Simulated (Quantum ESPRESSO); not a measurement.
## Bands by layer and vacuum level of the (111) face of bcc Li (18-atom slab)

Wanted: the bands by layer, the work function or ionisation potential, and valence spectra of the (111) face of bcc Li (18-atom slab).

Method: DFT, PBEsol, plane waves, ultrasoft GBRV pseudopotentials, scalar-relativistic, in Quantum ESPRESSO 7.5.

Report form: the programs' logs are mostly left out.

## 1. Set-up

The structure is cubic, space group Im-3m (No. 229). The conventional cell has a = 3.509 Å, b = 3.509 Å, c = 3.509 Å, α = 90.00°, β = 90.00°, γ = 90.00°. Nearest to Li lie 8 Li at 3.04 Å.

Coordinates:

```
Li
1.0
    -1.75465    1.75465    1.75465
     1.75465   -1.75465    1.75465
     1.75465    1.75465   -1.75465
Li
1
Direct
  0.00000 0.00000 0.00000
```

## 2. Projected DOS and spectra

projwfc.x splits the states by atom and shell, which the spectra need, since each shell has its own cross section.

The input, projwfc.in:

```
&projwfc
  prefix = 'pes'
  outdir = './tmp'
  filpdos = 'pes'
  ngauss = 0
  degauss = 0.00735
  DeltaE = 0.05
  Emin = -29.24
  Emax = 12.76
/
```

Command:

```
> OMP_NUM_THREADS=1 mpirun -n 4 projwfc.x -nk 4 -in projwfc.in > projwfc.out
```

Run time: 1.1 s. Hardware: 4 MPI ranks of Intel Xeon Platinum 8488C (Sapphire Rapids), shared host; 3.4 s of CPU time.

This step gave:

| Item | Value |
| --- | --- |
| zero of energy | Fermi level |
| share of occupied states in no projected shell | 0.0012 of the occupied states in the window |
| DOS at the Fermi level | 0.4982 states/eV/cell |

Recipe: projected DOS times atomic cross section and asymmetry factor (linear light, 10° from the polarisation), occupied states only, Fermi edge at 20 K, a Lorentzian width of 0.2 eV growing by 0.03 eV per eV of binding energy, and a resolution of 0.35 eV. Curves are cut 10 eV under the photon energy, above any shell that the free atom's threshold puts out of reach, or at the lower edge of the window: 5.1 eV at 21.2 eV, 5.1 eV at 40.8 eV, 5.1 eV at 60 eV, 5.1 eV at 1486.7 eV and 5.1 eV at 8047.8 eV. Matrix elements of the solid and inelastic losses aren't modelled, nor non-dipole terms, which matter above 3 keV.

How the area divides among the shells (%):

```tsv
shell	21.2 eV	40.8 eV	60 eV	1486.7 eV	8047.8 eV
Li 2s	72.7	86.0	90.0	99.7	100.0
Li 2p	27.3	14.0	10.0	0.3	0.0
```

Cross sections used, in Mb an electron:

```tsv
shell	21.2 eV	40.8 eV	60 eV	1486.7 eV	8047.8 eV
Li 2s	0.47	0.14	0.060	1.1e-5	4.6e-8
Li 2p	0.075	0.011	0.0036	3.3e-8	2.3e-11
```

At the Fermi level the DOS is 0.50 states/eV a cell, and on the broadened curves Li 2p holds 90 % of the total there.

## 3. Relaxing the atoms

System of this step: Li. The cell holds 18 atoms: 18 Li. Cell: a = 4.963 Å, b = 4.963 Å, c = 30.222 Å, α = 90.0°, β = 90.0°, γ = 60.0°. It derives from Li. How the cell was made: stoichiometric; both faces alike. Regions: L1, 1 atom (1 Li); L2, 1 atom (1 Li); L3, 1 atom (1 Li); mid, 4 atoms (4 Li); rest, 11 atoms (11 Li). Vacuum lies along c.

The cut or typed positions aren't at rest, and spectra shift with geometry, so the relaxation comes first. 6 atoms are held to stand for the bulk.

The input, relax.in:

```
&control
  calculation = 'relax'
  prefix = 'pes'
  outdir = './tmp'
  pseudo_dir = './pp'
  tprnfor = .true.
  nstep = 45
  forc_conv_thr = 0.00117
/
&system
  ibrav = 0
  nat = 18
  ntyp = 1
  ecutwfc = 40.0
  ecutrho = 200.0
  occupations = 'smearing'
  nbnd = 41
  smearing = 'fd'
  degauss = 0.00367
/
&electrons
  conv_thr = 1.1e-07
  mixing_beta = 0.3
  electron_maxstep = 120
  mixing_mode = 'local-TF'
/
&ions
/
ATOMIC_SPECIES
Li 6.9400 li_pbesol_v1.4.uspp.F.UPF
CELL_PARAMETERS angstrom
 4.962899654 0.000000000 0.000000000
 2.481449827 4.297997177 0.000000000
 0.000000000 0.000000000 30.221810047
ATOMIC_POSITIONS crystal
Li 0.000000000 0.000000000 0.784923537
Li 0.333333333 0.333333333 0.751403121
Li 0.666666667 0.666666667 0.717882705
Li 0.000000000 0.000000000 0.684362289
Li 0.333333333 0.333333333 0.650841873
Li 0.666666667 0.666666667 0.617321457
Li 0.000000000 0.000000000 0.583801040 0 0 0
Li 0.333333333 0.333333333 0.550280624 0 0 0
Li 0.666666667 0.666666667 0.516760208 0 0 0
Li 0.000000000 0.000000000 0.483239792 0 0 0
Li 0.333333333 0.333333333 0.449719376 0 0 0
Li 0.666666667 0.666666667 0.416198960 0 0 0
Li 0.000000000 0.000000000 0.382678543
Li 0.333333333 0.333333333 0.349158127
Li 0.666666667 0.666666667 0.315637711
Li 0.000000000 0.000000000 0.282117295
Li 0.333333333 0.333333333 0.248596879
Li 0.666666667 0.666666667 0.215076463
K_POINTS automatic
6 6 1 0 0 0
```

Command:

```
> OMP_NUM_THREADS=1 mpirun -n 4 pw.x -nk 4 -in relax.in > relax.out
```

It took 14 min on 4 MPI ranks; 58 min of CPU time.

Relaxation path:

```tsv
step	energy less that of the first step (eV)	largest force (eV/Å)
1	0.0000	0.2020
2	-0.0026	0.1984
3	-0.0053	0.1939
4	-0.0093	0.1879
5	-0.0149	0.1788
6	-0.0228	0.1654
7	-0.0332	0.1445
8	-0.0458	0.1128
9	-0.0577	0.0639
10	-0.0618	0.0736
11	-0.0623	0.0726
12	-0.0630	0.0707
13	-0.0643	0.0663
14	-0.0663	0.0593
15	-0.0689	0.0498
16	-0.0722	0.0442
17	-0.0754	0.0546
18	-0.0766	0.0651
```

The atoms that moved most (Å):

```tsv
atom	dx	dy	dz	length
Li17	0.000	0.000	0.287	0.287
Li2	0.000	0.000	-0.287	0.287
Li14	0.000	0.000	0.127	0.127
Li5	0.000	0.000	-0.127	0.127
Li18	0.000	0.000	0.102	0.102
Li1	0.000	0.000	-0.102	0.102
Li3	0.000	0.000	0.098	0.098
Li16	0.000	0.000	-0.098	0.098
```

This step gave:

```yaml
free_energy: -3517.7787 eV
fermi_energy: -0.6202 eV
```

The relaxation ends 4.3 meV an atom lower, with a reported largest force of 0.065 eV/Å.

## 4. Self-consistent run

The self-consistent run comes first.

The input, scf.in:

```
&control
  calculation = 'scf'
  prefix = 'pes'
  outdir = './tmp'
  pseudo_dir = './pp'
  tprnfor = .true.
/
&system
  ibrav = 0
  nat = 18
  ntyp = 1
  ecutwfc = 40.0
  ecutrho = 200.0
  occupations = 'smearing'
  nbnd = 50
  smearing = 'fd'
  degauss = 0.00367
/
&electrons
  conv_thr = 1.1e-07
  mixing_beta = 0.3
  electron_maxstep = 120
  mixing_mode = 'local-TF'
/
ATOMIC_SPECIES
Li 6.9400 li_pbesol_v1.4.uspp.F.UPF
CELL_PARAMETERS angstrom
 4.962899560 0.000000000 0.000000000
 2.481449780 4.297995090 0.000000000
 0.000000000 0.000000000 30.221810130
ATOMIC_POSITIONS crystal
Li 0.000000000 0.000000000 0.781535140
Li 0.333333330 0.333333330 0.741910600
Li 0.666666670 0.666666670 0.721115080
Li 0.000000000 0.000000000 0.684621260
Li 0.333333330 0.333333330 0.646651080
Li 0.666666670 0.666666670 0.618923380
Li 0.000000000 0.000000000 0.583801040
Li 0.333333330 0.333333330 0.550280620
Li 0.666666670 0.666666670 0.516760210
Li 0.000000000 0.000000000 0.483239790
Li 0.333333330 0.333333330 0.449719380
Li 0.666666670 0.666666670 0.416198960
Li 0.000000000 0.000000000 0.381076620
Li 0.333333330 0.333333330 0.353348920
Li 0.666666670 0.666666670 0.315378740
Li 0.000000000 0.000000000 0.278884920
Li 0.333333330 0.333333330 0.258089400
Li 0.666666670 0.666666670 0.218464860
K_POINTS automatic
12 12 1 0 0 0
```

Command:

```
> OMP_NUM_THREADS=1 mpirun -n 4 pw.x -nk 4 -in scf.in > scf.out
```

Wall time 2.9 min (4 MPI ranks).

Numbers from this step:

```
free energy  : -3517.7840 eV
Fermi energy : -0.6293 eV
```

## 5. Planar potential and vacuum level

pp.x writes the bare plus Hartree potential and average.x takes its planar mean, whose flat part in the vacuum is the vacuum level.

The input, pp.in:

```
&inputpp
  prefix = 'pes'
  outdir = './tmp'
  filplot = 'v.dat'
  plot_num = 11
/
```

The input, average.in:

```
1
v.dat
1.0
400
3
3.779
```

Command:

```
> OMP_NUM_THREADS=1 pp.x -in pp.in > pp.out
> OMP_NUM_THREADS=1 average.x < average.in > average.out
```

Run time: 4.7 s. Hardware: 1 MPI rank.

Numbers from this step:

```yaml
work_function_upper_face: 2.901 eV
work_function_lower_face: 2.901 eV
```

From the Fermi level. Planar mean, electrostatic potential against z:

```tsv
z (Å)	planar mean, electrostatic potential (eV)
0	2.90
1	2.90
2	2.90
3	2.89
4	2.85
5	2.59
6	1.27
7	0.00413
8	-1.06
9	0.0575
10	0.324
11	-0.531
12	-0.0401
13	-0.0650
14	-0.119
15	-0.115
16	-0.123
17	-0.0899
18	-0.0316
19	-0.539
20	0.240
21	0.0967
22	-1.06
23	0.0297
24	0.653
25	2.45
26	2.83
27	2.89
28	2.90
29	2.90
30	2.90
```

## 6. Bands by layer

The bands are solved at chosen points on the fixed potential, and their plane-wave coefficients give each state's share by layer.

bands.in, as its differences from scf.in of step 4:

```diff
@@ -1,3 +1,3 @@
 &control
-  calculation = 'scf'
+  calculation = 'bands'
   prefix = 'pes'
@@ -5,3 +5,3 @@
   pseudo_dir = './pp'
-  tprnfor = .true.
+  verbosity = 'high'
 /
@@ -23,2 +23,3 @@
   mixing_mode = 'local-TF'
+  diago_full_acc = .true.
 /
@@ -49,3 +50,12 @@
 Li 0.666666670 0.666666670 0.218464860
-K_POINTS automatic
-12 12 1 0 0 0
+K_POINTS crystal
+38
+ -0.33333333 0.33333333 0.00000000 1
+ -0.37500000 0.31250000 0.00000000 1
+ -0.41666667 0.29166667 0.00000000 1
+ -0.45833333 0.27083333 0.00000000 1
+ 0.50000000 0.25000000 0.00000000 1
+ 0.45833333 0.22916667 0.00000000 1
+ ! [... 30 more points ...]
+ -0.37500000 0.25000000 0.00000000 1
+ -0.35416667 0.29166667 0.00000000 1
```

Command:

```
> OMP_NUM_THREADS=1 mpirun -n 4 pw.x -nk 4 -in bands.in > bands.out
```

Run time: 4.6 min. Hardware: 4 MPI ranks.

A(k,E), total over k along the path and E. Zero: Fermi level.

Values in eV⁻¹, 12 rows by 16 columns, each cell a mean:
```
2.1 2.0 2.4 3.3 5.7 8.6 8.7 8.7 6.5 6.1 6.0 6.0 5.9 4.9 2.3 2.1
2.1 2.2 3.2 3.2 3.6 5.1 9.3 8.0 4.7 3.4 3.8 3.6 3.4 2.7 2.1 2.1
2.8 2.7 2.9 3.8 5.6 4.8 1.6 2.7 5.6 4.9 3.3 3.8 4.0 3.8 3.0 2.8
4.4 5.1 5.8 6.6 3.8 1.2 1.2 1.2 1.9 4.9 5.1 5.1 4.7 5.2 5.5 4.8
6.4 7.0 5.6 1.9 1.4 1.8 1.6 1.7 1.8 1.5 3.7 3.7 3.8 4.1 5.3 6.3
5.5 3.3 1.7 2.0 1.4 1.3 1.5 1.4 1.2 1.7 1.8 3.7 5.7 5.9 5.5 5.3
0.1 1.2 2.5 2.8 2.5 2.0 2.0 2.0 2.2 2.6 2.9 2.1 0.6 0.3 0.2 0.1
0.0 0.1 0.1 0.4 1.5 2.0 2.3 2.1 1.9 1.0 0.2 0.1 0.1 0.0 0.0 0.0
0.0 0.0 0.0 0.0 0.0 0.1 0.1 0.1 0.0 0.0 0.0 0.0 0.0 0.0 0.0 0.0
0.0 0.0 0.0 0.0 0.0 0.0 0.0 0.0 0.0 0.0 0.0 0.0 0.0 0.0 0.0 0.0
0.0 0.0 0.0 0.0 0.0 0.0 0.0 0.0 0.0 0.0 0.0 0.0 0.0 0.0 0.0 0.0
0.0 0.0 0.0 0.0 0.0 0.0 0.0 0.0 0.0 0.0 0.0 0.0 0.0 0.0 0.0 0.0
```
Columns: k along the path (Å⁻¹) from 0 to 2.00; rows upwards: E (eV) from -7.7 to 3.7.

A(k,E), top over k along the path and E. Zero: Fermi level.

Ten even steps from '0' (0.00 eV⁻¹) to '9' (1.95 eV⁻¹), each cell a mean:
```
333233334798998644546666643333
000001334358887534442222210000
787666454457986565334444566777
000244444554346544445666541000
544322246642223665443334435555
334435766310001245544433334344
434556530012221002344455554444
555575111222122212233333335545
675421111100000111113433434566
553211221011111001211354444555
012222211121211111122233333210
000122222222222222222100000000
000001122221212222110000000000
000000000111111100000000000000
000000000000000000000000000000
000000000000000000000000000000
000000000000000000000000000000
000000000000000000000000000000
000000000000000000000000000000
000000000000000000000000000000
000000000000000000000000000000
000000000000000000000000000000
```
Columns: k along the path (Å⁻¹) from 0 to 2.00; rows upwards: E (eV) from -7.7 to 3.7.

A(k,E), middle over k along the path and E. Zero: Fermi level.

Ten even steps from '0' (0.00 eV⁻¹) to '9' (3.00 eV⁻¹), each cell a mean:
```
233233236965555533445444684322
000000112167667544554565300000
000001111136984222112222110000
000111112446355332212211110000
011111135541113543332222222110
323324655300000245532222222333
444445451001110003344444444344
334566311101001111333333345433
655641111100000111123322223556
774210110011111001111444434457
132211110111111110111245555441
001322221111111111222320000000
000012322221112222231000000000
000000012223332221000000000000
000000000000000000000000000000
000000000000000000000000000000
000000000000000000000000000000
000000000000000000000000000000
000000000000000000000000000000
000000000000000000000000000000
000000000000000000000000000000
000000000000000000000000000000
```
Columns: k along the path (Å⁻¹) from 0 to 2.00; rows upwards: E (eV) from -7.7 to 3.7.

Peaks of A(k,E) at the labelled points: for each region the eleven nearest the zero at most, each over 6 % of that point's highest, and the highest may be left out; weight and spread sum the levels within three half widths or 0.3 eV, so near peaks share levels. Peaks of the spectral function, the first 40 of 95 rows:

```tsv
point	weight on	E (eV)	A (1/eV)	weight near the peak	rms spread of levels (eV)
K	total	-1.38	20.26	6	0.102
K	total	-1.18	20.53	6	0.102
K	total	-0.82	19.14	3	0.009
K	total	-0.32	17.63	3	0.017
K	total	0.3	16.3	3	0.024
K	total	0.84	12.82	2	0
K	total	1.18	7.212	2	0.076
K	total	1.34	7.239	2	0.076
K	total	2.42	12.77	2	0
K	total	3.52	12.9	2	0
K	top	-1.38	1.274	0.624	0.091
K	top	-1.18	3.045	0.624	0.091
K	top	-0.82	3.969	0.627	0.009
K	top	-0.32	3.595	0.608	0.017
K	top	0.3	2.756	0.493	0.023
K	top	0.84	2.274	0.35	0
K	top	1.18	2.367	0.636	0.076
K	top	1.34	2.138	0.636	0.076
K	top	2.42	5.63	0.886	0
K	top	3.52	2.687	0.417	0
K	middle	-1.38	8.014	1.492	0.076
K	middle	-1.18	2.14	1.492	0.076
K	middle	-0.82	6.237	0.994	0.009
K	middle	-0.32	3.886	0.643	0.016
K	middle	0.3	4.304	0.828	0.025
K	middle	0.84	3.443	0.544	0
K	middle	1.18	0.491	0.142	0.074
K	middle	1.34	0.657	0.142	0.074
K	middle	3.52	3.071	0.474	0
Γ	total	-2.36	6.528	1	0
Γ	total	-1.72	6.487	1	0
Γ	total	-1.04	6.48	1	0
Γ	total	-0.32	6.262	1	0
Γ	total	0.56	6.483	1	0
Γ	total	1.3	6.346	1	0
Γ	total	2.12	8.262	5	0.091
Γ	total	2.3	18.68	7	0.124
Γ	total	2.34	19.26	10	0.164
Γ	total	2.5	18.05	9	0.134
Γ	total	2.62	20.62	7	0.108
```

States with weight above 0.08 nearest the zero at K of the zone, within the window kept, -3.4 to 3.8 eV (levels that the program groups as degenerate share a row):

```tsv
E (eV)	weight, total	weight, top	weight, middle
-1.18	2.00	0.32	0.18
-1.18	1.00	0.14	0.07
-0.82	2.00	0.43	0.66
-0.80	1.00	0.19	0.33
-0.32	2.00	0.42	0.47
-0.29	1.00	0.19	0.17
0.30	2.00	0.35	0.49
0.35	1.00	0.14	0.33
0.85	2.00	0.35	0.54
1.19	1.00	0.34	0.05
```

States with weight above 0.08 nearest the zero at Γ of the zone, within the window kept, -3.4 to 3.8 eV (levels that the program groups as degenerate share a row):

```tsv
E (eV)	weight, total	weight, top	weight, middle
-2.36	1.00	0.23	0.22
-1.72	1.00	0.21	0.20
-1.04	1.00	0.22	0.23
-0.31	1.00	0.23	0.17
0.56	1.00	0.27	0.21
1.31	1.00	0.29	0.14
2.11	1.00	0.25	0.17
2.28	2.00	0.14	0.77
2.36	2.00	0.12	0.82
2.49	2.00	0.34	0.15
```

States with weight above 0.08 nearest the zero at M of the zone, within the window kept, -3.4 to 3.8 eV (levels that the program groups as degenerate share a row):

```tsv
E (eV)	weight, total	weight, top	weight, middle
-1.31	1.00	0.20	0.33
-0.82	1.00	0.23	0.25
-0.81	1.00	0.19	0.18
-0.20	2.00	0.35	0.50
0.31	1.00	0.20	0.25
0.32	1.00	0.06	0.41
0.56	1.00	0.17	0.07
0.57	1.00	0.26	0.16
1.00	1.00	0.23	0.34
1.17	1.00	0.23	0.18
```

## 7. What came out

```json
{
  "work function": "2.90 eV",
  "states held at the top": "2.42 eV at K (44 % on each face)"
}
```

What this shows: The Fermi level of the (111) face of bcc Li (18-atom slab) lies 2.90 eV below the vacuum. 1 level of weight over 0.3 between −3.0 and 3.0 eV at the labelled points keeps to the outer layers (over 36 % in the top region, under 6 % in the middle), as surface states do; it lies at 2.42 eV (K), an empty state that only inverse or two-photon photoemission would see.

[Logs are printed without paths, hosts, clocks, repeated set-up lines and the standing remarks that a program may print on its own settings, such as how far it seeks lower states.]

[Hosts, paths, dates, database ids (printed as entryN), source tags and the programs' standing remarks are cut or masked in the printed files.]

[Maps of the electrostatic potential energy from the unnamed code leave out the sawtooth potential of an applied field or a dipole correction, so their vacuum need not be flat; work functions include it.]
